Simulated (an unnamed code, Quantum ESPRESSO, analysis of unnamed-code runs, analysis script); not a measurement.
**V_N (site 2) in Be3N2 (P6_3/mmc): levels and formation energies (Quantum ESPRESSO)**

At which Fermi levels does V_N (site 2) in Be3N2 (P6_3/mmc) change its charge? Model: a cell of 120 host atoms with 1 N taken out.

Calculated with Quantum ESPRESSO 7.5; Quantum ESPRESSO plane-wave DFT, PBEsol, GBRV 1.5 PBEsol potentials.

## Step 1: The starting structure

The cell holds 119 atoms: 72 Be and 47 N. Its edges and angles: a = 9.834 Å, b = 9.834 Å, c = 9.713 Å, α = 90.0°, β = 90.0°, γ = 120.0°. It derives from Be3N2 (space group P6_3/mmc). Nearest the centre at fractional (0.500, 0.667, 0.750): Be106 at 1.64 Å, Be48 at 1.64 Å, Be107 at 1.64 Å, Be97 at 1.67 Å, Be94 at 1.67 Å, N118 at 2.84 Å, N60 at 2.84 Å, N30 at 2.84 Å.

Screening for the image-charge correction: ε∞ = (4.54, 4.54, 5.47) along x, y and z, ε0 = (11.73, 11.73, 35.52) along x, y and z, computed on the host (DFPT, PBEsol, ph.x of Quantum ESPRESSO).

The cell's shortest repeat is 9.7 Å.

## Step 2: Quantum ESPRESSO: the charge states

Each charge needs its own total energy at its own relaxed structure. Quantum ESPRESSO starts from the structures that the unnamed code relaxed in the same cell. A uniform background keeps charged cells neutral.

Method: Quantum ESPRESSO plane-wave DFT, PBEsol, GBRV 1.5 PBEsol potentials. One state in full; the table below says how the others differ.

pw.in reads:

```
&CONTROL
  calculation = 'relax'
  prefix = 'pwscf'
  outdir = './tmp'
  pseudo_dir = './pseudo'
  tprnfor = .true.
  disk_io = 'low'
  nstep = 70
  forc_conv_thr = 0.00078
  etot_conv_thr = 0.0001
/
&SYSTEM
  ibrav = 0
  nat = 119
  ntyp = 2
  ecutwfc = 40
  ecutrho = 324
  nbnd = 265
  occupations = 'fixed'
  tot_charge = 1
  nosym = .true.
/
&ELECTRONS
  conv_thr = 1d-07
  electron_maxstep = 100
  mixing_beta = 0.5
/
&IONS
  ion_dynamics = 'bfgs'
/
ATOMIC_SPECIES
Be     9.0122 be_pbesol_v1.4.uspp.F.UPF
N     14.0070 n_pbesol_v1.2.uspp.F.UPF
CELL_PARAMETERS angstrom
   8.5162338972    4.9168499798    0.0000000000
  -8.5162338972    4.9168499798    0.0000000000
   0.0000000000    0.0000000000    9.7126053568
ATOMIC_POSITIONS crystal
Be     0.0026802847    0.3344423860    0.0783435272
Be     0.1685192614    0.1692175178    0.0783554282
[... 27 atom lines left out ...]
N      0.3350599514    0.3369346103    0.7496711187
[... 17 atom lines left out ...]
Be     0.3368428463    0.6668858027    0.7308765930
[... 10 atom lines left out ...]
N      0.1707064659    0.5014542235    0.7496912187
N      0.3361536960    0.8322531739    0.7503092485
[... 28 atom lines left out ...]
N      0.6649490262   -0.0032760758    0.7502506535
[... 4 atom lines left out ...]
Be     0.5071552220    0.6740317154    0.5664312760
[... 2 atom lines left out ...]
Be     0.4939631774    0.6599476195    0.9341202924
[... 8 atom lines left out ...]
Be     0.5004814034    0.5026669588    0.7282340120
Be     0.6641639649    0.8305512112    0.7716818144
[... 2 atom lines left out ...]
N      0.6635478756    0.8298559174   -0.0119542653
[... 7 atom lines left out ...]
N      0.6659074997    0.5024864204    0.7502868584
N      0.8303154912    0.8312324600    0.7502216839
K_POINTS crystal
1
0.25 0.25 0.25 1.0
```

pp_potential.in reads:

```
&INPUTPP
  prefix = 'pwscf'
  outdir = './tmp'
  filplot = 'potential.dat'
  plot_num = 11
/
&PLOT
  nfile = 1
  filepp(1) = 'potential.dat'
  iflag = 3
  output_format = 6
  fileout = 'potential.cube'
/
```

Launch:

```bash
$ OMP_NUM_THREADS=1 mpirun -n 4 pw.x -in pw.in > pw.out
$ OMP_NUM_THREADS=1 mpirun -n 4 pp.x -in pp_potential.in > pp_potential.out
```

The program printed:

```text
[shortened: banners, details of potentials and solvers, and blank lines are left out]
     one sub-group per band group will be used
     scalapack distributed-memory algorithm (size of sub-group:  2*  2 procs)
     bravais-lattice index     =            0
     lattice parameter (alat)  =      18.5830  a.u.
     unit-cell volume          =    5489.0461 (a.u.)^3
     number of atoms/cell      =          119
     number of atomic types    =            2
     number of electrons       =       522.00
     number of Kohn-Sham states=          265
     kinetic-energy cutoff     =      40.0000  Ry
     charge density cutoff     =     324.0000  Ry
     scf convergence threshold =      1.0E-07
     mixing beta               =       0.5000
     number of iterations used =            8  plain     mixing
     energy convergence thresh.=      1.0E-04
     force convergence thresh. =      7.8E-04
     Exchange-correlation= SLA  PW   PSX  PSC
                           (   1   4  10   8   0   0   0)
     nstep                     =           70
     crystal axes: (cart. coord. in units of alat)
               a(1) = (   0.866025   0.500000   0.000000 )
               a(2) = (  -0.866025   0.500000   0.000000 )
               a(3) = (   0.000000   0.000000   0.987686 )
     PseudoPot. # 1 for Be read from file:
     be_pbesol_v1.4.uspp.F.UPF
     Pseudo is Ultrasoft, Zval =  4.0
[...]
PseudoPot. # 2 for N  read from file:
     n_pbesol_v1.2.uspp.F.UPF
     Pseudo is Ultrasoft + core correction, Zval =  5.0
     atomic species   valence    mass     pseudopotential
     Be                4.00     9.01220     Be( 1.00)
     N                 5.00    14.00700     N ( 1.00)
[...]
k = 0.0000 0.5000 0.2531 ( 23448 PWs)   bands (ev):
   -89.5715 -89.4194 -89.3684 -89.3638 -89.3581 -89.3509 -89.3487 -89.3467
[...]
highest occupied, lowest unoccupied level (ev):     8.3352   11.7701
!    total energy              =   -2977.77552363 Ry
     estimated scf accuracy    <       0.00000003 Ry
[...]
convergence has been achieved in  12 iterations
     Forces acting on atoms (cartesian axes, Ry/au):
     atom    1 type  1   force =     0.00018184   -0.00004510   -0.00057375
[...]
Total force =     0.005572     Total SCF correction =     0.000522
[...]
number of scf cycles    =   1
     number of bfgs steps    =   0
     energy             new  =   -2977.7755236286 Ry
     new trust radius        =       0.0015187197 bohr
[...]
ATOMIC_POSITIONS (crystal)
Be               0.0026835070        0.3344343094        0.0783122670
[...]
Self-consistent Calculation
[...]
k = 0.0000 0.5000 0.2531 ( 23448 PWs)   bands (ev):
   -89.5811 -89.4292 -89.3733 -89.3677 -89.3599 -89.3525 -89.3497 -89.3466
[...]
highest occupied, lowest unoccupied level (ev):     8.3251   11.7614
!    total energy              =   -2977.77555971 Ry
[...]
convergence has been achieved in   6 iterations
     Forces acting on atoms (cartesian axes, Ry/au):
     atom    1 type  1   force =     0.00011970   -0.00001890    0.00002201
[...]
Total force =     0.002012     Total SCF correction =     0.000027
[...]
bfgs converged in   3 scf cycles and   2 bfgs steps
[...]
End of BFGS Geometry Optimization
     Final energy             =   -2977.7755597125 Ry
[...]
ATOMIC_POSITIONS (crystal)
Be               0.0026905515        0.3344255790        0.0782837760
[...]
JOB DONE.
```

Run time: 3.9 min. Hardware: 4 MPI ranks of Intel Xeon Platinum 8488C (Sapphire Rapids), shared host; peak memory 2.6 GiB.

The runs, on 4 MPI ranks of Intel Xeon Platinum 8488C (Sapphire Rapids), shared host:

```
charge  moment held (μB)                k-points   occupations    outcome  force calls  largest force component (eV/Å)     time
    +1           no spin  one point at (¼, ¼, ¼)         fixed  converged            3                           0.015  3.9 min
    +3           no spin  one point at (¼, ¼, ¼)  0.01 eV wide  converged            3                           0.015  4.1 min
    +2                 1  one point at (¼, ¼, ¼)         fixed  converged            3                           0.018  7.7 min
     0                 1  one point at (¼, ¼, ¼)         fixed  converged            1                           0.019  4.4 min
```

## Step 3: Corrections and levels

A charged cell interacts with its periodic copies and the background. The energy of a point charge, screened by the host's static dielectric constant, removes the leading part. The potential at far atoms (Gaussian weight of 0.7 Å), less the host's and less the model's, gives a shift, which enters times the charge.

The host is the defect-free supercell at the same k-points; band edges come from the unit cell, dense mesh. Chemical potentials: Be (hcp) and N (N2 molecule), in the same program.

Quantum ESPRESSO, by state, in eV:

```
charge  moment (μB)  energy over the host, electrons at the valence top  point-charge term  shift at far sites  its spread  correction
    +1            0                                             276.284              0.119              -0.095       0.033       0.025
    +3            0                                             275.016              1.072              -0.155       0.116       0.606
    +2            1                                             275.823              0.476              -0.126       0.077       0.225
     0            1                                             279.147              0.000              -0.070       0.026       0.000
```

Potentials at atomic sites for charge +1, some of the atoms:

```
 atom  distance from the model charge, at the starting site (Å)  potential less the host's (eV)  point-charge model (eV)
 Be48                                                     1.615                           0.410                   -0.201
  N89                                                     2.811                          -0.101                   -0.017
 N113                                                     2.977                          -0.245                   -0.103
 Be76                                                     3.283                          -0.104                    0.015
 Be42                                                     3.564                          -0.080                   -0.078
 N114                                                     4.083                          -0.125                    0.024
 Be78                                                     4.328                          -0.037                    0.054
  N58                                                     4.908                          -0.057                    0.056
  N49                                                     4.961                          -0.049                    0.057
Be103                                                     5.042                          -0.075                   -0.051
  Be7                                                     5.181                          -0.039                    0.057
 Be93                                                     5.383                          -0.003                    0.058
  N90                                                     5.674                          -0.024                    0.068
 Be69                                                     5.903                          -0.041                    0.069
 Be15                                                     6.503                          -0.022                    0.059
```

Levels between the charges obtained, the lowest state of each, in eV from the valence top:

```
  level  corrected  uncorrected
(+3/+2)      0.426        0.807
(+2/+1)      0.261        0.461
 (+1/0)      2.838        2.862
```

Limit set by the element alone; other compounds of these elements are not counted. Chemical potentials from the elements' reference states: Be 0.00 eV, N -2.88 eV. Formation energy by charge state (Be-rich; gap 3.24 eV):

```
charge  at valence top (eV)  at conduction bottom (eV)  correction included (eV)
    +3                -0.56                       9.17                      0.61
    +2                -0.13                       6.35                      0.23
    +1                 0.13                       3.37                      0.02
     0                 2.96                       2.96                      0.00
```

Fermi level (eV), lowest formation energy (eV) and a bar from the least value:
```
     0.00      -0.56 
     0.29       0.32 ########
     0.59       0.72 ###########
     0.88       1.01 #############
     1.18       1.31 ################
     1.47       1.60 ##################
     1.77       1.90 #####################
     2.06       2.19 #######################
     2.36       2.49 ##########################
     2.65       2.78 ############################
     2.95       2.96 ##############################
     3.24       2.96 ##############################
```

Limit set by the element alone; other compounds of these elements are not counted. Chemical potentials from the elements' reference states: N 0.00 eV, Be -1.92 eV. Formation energies (N-rich), with the Fermi level at the valence top and at the conduction bottom (gap 3.24 eV):

```
charge  at valence top (eV)  at conduction bottom (eV)  correction included (eV)
    +3                 2.32                      12.05                      0.61
    +2                 2.75                       9.23                      0.23
    +1                 3.01                       6.25                      0.02
     0                 5.84                       5.84                      0.00
```

```csv
Fermi level (eV),lowest formation energy (eV)
0.00,2.32
0.29,3.20
0.59,3.60
0.88,3.89
1.18,4.19
1.47,4.48
1.77,4.78
2.06,5.07
2.36,5.37
2.65,5.66
2.95,5.84
3.24,5.84
```

## Step 4: Summary of results

```yaml
gap_of_the_host: 3.24 eV
level_plus_3_plus_1: 0.34 eV above the valence top
level_plus_1_over_0: 2.84 eV above the valence top
formation_energy_at_charge_plus_3_fermi_level_at_the_valence_top_the_exchanged_atoms_from_their_elements: 2.32 eV
formation_energy_at_charge_plus_2_fermi_level_at_the_valence_top_the_exchanged_atoms_from_their_elements: 2.75 eV
formation_energy_at_charge_plus_1_fermi_level_at_the_valence_top_the_exchanged_atoms_from_their_elements: 3.01 eV
formation_energy_at_charge_0_fermi_level_at_the_valence_top_the_exchanged_atoms_from_their_elements: 5.84 eV
```

With Quantum ESPRESSO, V_N (site 2) has (+3/+1) at 0.34 and (+1/0) at 2.84 eV above the valence top, in a gap of 3.24 eV (charges 0 to +3 were run). The largest correction, 0.606 eV at charge +3, is 1.072 eV from the point charge and -0.467 eV from the shift. At charge 0, the lowest that was run, an empty one-electron level stands about 3.0 eV above the valence top, so further levels may lie in the gap at charges that weren't run. The potential shift scatters over the far sites; times the charge that is up to 0.35 eV, a measure of how far the corrections hold. Under Be-rich conditions the lowest formation energy of the charges run is negative for Fermi levels from 0.00 to 0.19 eV. The elemental reference is the N2 molecule, taken at 0 K, with no correction of the binding and no zero-point energy. Keep in mind: one k-point off the zone centre stands for the whole zone; the host was not tested for a distortion of lower energy; PBEsol makes the gap too small and tends to spread out bound carriers.

[Logs are printed without paths, hosts, clocks, repeated set-up lines and the standing remarks that a program may print on its own settings, such as how far it seeks lower states.]

[Hosts, paths, dates, database ids (printed as entryN), source tags and the programs' standing remarks are cut or masked in the printed files.]

[Where a table of states has a column of steps, it counts the stored structures, which are thinned; the runs took as many ionic steps or more.]

[For some hosts the program warned that the k-mesh of the response run may be too coarse for force constants and the static dielectric constant; such warnings are not shown here.]
